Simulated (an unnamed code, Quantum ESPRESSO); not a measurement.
**CsI (Fm-3m): from Born charge to LO-TO splitting**

How high does the longitudinal optical mode of CsI (Fm-3m) lie, given the transverse one, the Born charge and ε∞?

Calculated with Quantum ESPRESSO 8.0 development, patched; DFT LDA, scalar-relativistic, plane waves, PseudoDojo norm-conserving pseudopotentials.

### 1. The relaxed structure

Symmetry: Fm-3m, No. 225, cubic system. Conventional cell: a = 7.455 Å, b = 7.455 Å, c = 7.455 Å, α = 90.00°, β = 90.00°, γ = 90.00°. Nearest to Cs lie 6 I at 3.73 Å. Nearest to I lie 6 Cs at 3.73 Å. Farther neighbours and most contacts between anions are not listed.

As a file:

```
Cs I
1.0
    -3.72761    0.00000    3.72761
     0.00000    3.72761    3.72761
    -3.72761    3.72761    0.00000
Cs I
1 1
Direct
  0.00000 0.00000 0.00000
  0.50000 0.50000 0.50000
```

This is the cell after its relaxation at this level of theory, not the database cell from which that began.

### 2. What the response run gave

A linear-response run on the relaxed cell, with the response to an electric field; only its zone-centre results are used. Cutoff 70 Ry, k mesh 4×4×4.

The log of the run:

```text
[banners, grids, parts of the stress and lines that vanish by symmetry left out]
Program PHONON v.8.0dev
     Dynamical matrices for q-points given in input
     (   1q-points):
[...]
Exchange-correlation= PW
                           (   1   4   0   0   0   0   0)
[...]
kinetic-energy cut-off    =      70.0000  Ry
     charge density cut-off    =     280.0000  Ry
     convergence threshold     =      1.0E-18
[...]
Exchange-correlation= PW
                           (   1   4   0   0   0   0   0)
[...]
q = (   0.0000000   0.0000000   0.0000000 )
     49 Sym.Ops. (with q -> -q+G )
     G cutoff = 1407.7208  (  55345 G-vectors)     FFT grid: ( 54, 54, 54)
     number of k points=     8
[...]
Mode symmetry, O_h (m-3m)  point group:
[...]
Dielectric constant
[...]
End of electric fields calculation
          Dielectric constant in cartesian axis
          (       3.061367297       0.000000000       0.000000000 )
          (       0.000000000       3.061367297      -0.000000000 )
          (       0.000000000      -0.000000000       3.061367297 )
          Effective charges (d Force / dE) in cartesian axis without acoustic sum rule applied (asr)
           atom    1  Cs    Mean Z*:        1.20560
      Ex  (        1.20560        0.00000        0.00000 )
      Ey  (        0.00000        1.20560       -0.00000 )
      Ez  (        0.00000       -0.00000        1.20560 )
           atom    2  I     Mean Z*:       -1.21560
      Ex  (       -1.21560        0.00000        0.00000 )
      Ey  (        0.00000       -1.21560       -0.00000 )
      Ez  (        0.00000       -0.00000       -1.21560 )
          Effective charges Sum: Mean:       -0.01000
[...]
Effective charges (d Force / dE) in cartesian axis with asr applied:
           atom    1  Cs    Mean Z*:        1.21060
[...]
atom    2  I     Mean Z*:       -1.21060
[...]
Dielectric constant from finite-differences
          (       3.061350454       0.000000000       0.000000000 )
          (       0.000000000       3.061350454      -0.000000000 )
          (       0.000000000      -0.000000000       3.061350454 )
[...]
(       0.000000000      -0.000000000       0.000000000 )
          (       0.000000000      -0.000000000       0.000000000 )
          (       0.000000000       0.000000000      -0.000000000 )
          (       0.000000000      -0.000000000       0.000000000 )
          (      -0.000000000       0.000000000      -0.000000000 )
          (       0.000000000       0.000000000       0.000000000 )
          (      -0.000000000      -0.000000000      -0.000000000 )
          (       0.000000000      -0.000000000       0.000000000 )
[...]
(      -0.000000000      -0.000000000      -0.000000000 )
          (       0.000000000       0.000000000       0.000000000 )
          (      -0.000000000      -0.000000000      -0.000000000 )
          (       0.000000000       0.000000000       0.000000000 )
          (      -0.000000000      -0.000000000      -0.000000000 )
[...]
Representation #   1 modes #   1   2   3
[...]
End of self-consistent calculation
     Convergence has been achieved
     Representation #   2 modes #   4   5   6
[...]
End of self-consistent calculation
     Convergence has been achieved
[...]
Dielectric constant in cartesian axis
          (       3.061367297       0.000000000       0.000000000 )
          (       0.000000000       3.061367297      -0.000000000 )
          (       0.000000000      -0.000000000       3.061367297 )
          Effective charges (d Force / dE) in cartesian axis without acoustic sum rule applied (asr)
           atom    1  Cs    Mean Z*:        1.20560
      Ex  (        1.20560        0.00000        0.00000 )
      Ey  (        0.00000        1.20560       -0.00000 )
      Ez  (        0.00000       -0.00000        1.20560 )
           atom    2  I     Mean Z*:       -1.21560
      Ex  (       -1.21560        0.00000        0.00000 )
      Ey  (        0.00000       -1.21560       -0.00000 )
      Ez  (        0.00000       -0.00000       -1.21560 )
          Effective charges Sum: Mean:       -0.01000
[...]
Effective charges (d Force / dE) in cartesian axis with asr applied:
           atom    1  Cs    Mean Z*:        1.21060
[...]
atom    2  I     Mean Z*:       -1.21060
[...]
q = (    0.000000000   0.000000000   0.000000000 )
[...]
freq (    1) =       0.005967 [THz] =       0.199045 [cm-1]
     freq (    2) =       0.005967 [THz] =       0.199045 [cm-1]
     freq (    3) =       0.005967 [THz] =       0.199045 [cm-1]
     freq (    4) =       2.147551 [THz] =      71.634594 [cm-1]
     freq (    5) =       2.147551 [THz] =      71.634594 [cm-1]
     freq (    6) =       2.147551 [THz] =      71.634594 [cm-1]
[...]
Mode symmetry, O_h (m-3m)  point group:
     freq (   1-   3) =          0.2  [cm-1]   --> T_1u G_15  G_4- I
     freq (   4-   6) =         71.6  [cm-1]   --> T_1u G_15  G_4- I

   JOB DONE.
```

```
                       quantity    value
             cell volume Ω (Å³)  103.591
                 mass of Cs (u)  132.905
                  mass of I (u)  126.904
     Born charge of Cs, raw (e)    1.206
      Born charge of I, raw (e)   -1.216
                             ε∞    3.061
ω(TO) after the sum rule (cm⁻¹)     71.6
```

### 3. The calculation

The charges must sum to zero over the cell; taking off their mean, -0.005 e, leaves Z* = 1.211 e on Cs. In the polar mode Cs moves against I, so the reduced mass is μ = 132.91 × 126.90 / 259.81 = 64.918 u.

A longitudinal wave builds up a field that adds to the restoring force: ω(LO)² = ω(TO)² + 4π Z*² / (μ Ω ε∞), in Hartree atomic units. With μ = 118338 electron masses and Ω = 699.06 bohr³ the second term is 7.2719e-08 Ha², or 3503 cm⁻² (1 Ha = 219474.6 cm⁻¹).

So ω(LO) = √(5131 + 3503) = 92.9 cm⁻¹, and by the Lyddane-Sachs-Teller relation ε₀ = ε∞ (ω(LO)/ω(TO))² = 5.15.

### 4. Check against the program

The analysis program adds the same non-analytic term to the full matrix, here for q along (1 0 0).

The log of the run:

```text
[banner, memory and clock lines left out]
Program DYNMAT v.8.0dev

     Reading Dynamical Matrix from file g.dyn
     ...Force constants read
     ...epsilon and Z* read
     ...Raman cross sections read

     Polarizability (A^3 units)
     multiply by 0.592725 for Clausius-Mossotti correction (not under assume_isolated = 'mt')
        16.992852    0.000000    0.000000
         0.000000   16.992852   -0.000000
         0.000000   -0.000000   16.992852

     IR activities are in (D/A)^2/amu units

# mode   [cm-1]    [THz]      IR
    1     -0.00   -0.0000    0.0000
    2     -0.00   -0.0000    0.0000
    3     -0.00   -0.0000    0.0000
    4     71.63    2.1475    0.5208
    5     71.63    2.1475    0.5208
    6     92.92    2.7857    0.5208
```

ε₀ comes from the program's run without a direction of q.

```
    quantity  by hand  program
ω(LO) (cm⁻¹)     92.9     92.9
          ε₀     5.15     5.15
```

### 5. Results

```json
{
 "TO mode": "71.63 cm⁻¹",
 "LO mode": "92.92 cm⁻¹",
 "static dielectric constant": "5.151"
}
```

The LO mode of CsI (Fm-3m) lies at 93 cm⁻¹, 21 cm⁻¹ above the TO mode; the formula meets the program within 0.1 cm⁻¹, as it must for a cubic crystal with one polar mode. ω(LO)² − ω(TO)² goes with Z*²/ε∞: an error of 5 % in ε∞ would move the LO mode by 0.9 cm⁻¹, and semilocal functionals tend to overestimate ε∞. These are harmonic values at zero temperature, at the volume of this functional, for the structure held cubic; stability elsewhere in the zone is no part of this calculation.

Measured cost of this study's runs, whether or not they are used above (LDA, CsI, 2 atoms, k-mesh 4×4×4, cutoff 70 Ry), on shared hosts:

| program | run | hardware | runs | wall time |
| --- | --- | --- | --- | --- |
| Quantum ESPRESSO's pw.x | SCF | 2 MPI ranks of Intel Xeon Platinum 8375C at 2.90GHz (Ice Lake) | 1 | 11 s |
| Quantum ESPRESSO's ph.x | phonons by linear response | 2 MPI ranks of Intel Xeon Platinum 8375C at 2.90GHz (Ice Lake) | 1 | 5.3 min |
| Quantum ESPRESSO's dynmat.x | zone-centre modes, IR and Raman | 1 thread of Intel Xeon Platinum 8375C at 2.90GHz (Ice Lake) | 2 | 0.56 to 0.57 s each |

Each time is that of one step. Some steps read the files of earlier runs, which need not all be listed here.

[Host names and launcher messages were left out of these logs when they were recorded.]

[Logs are printed without paths, hosts, clocks, repeated set-up lines and the standing remarks that a program may print on its own settings, such as how far it seeks lower states.]

[Hosts, paths, dates, database ids (printed as entryN), source tags and the programs' standing remarks are cut or masked in the printed files.]
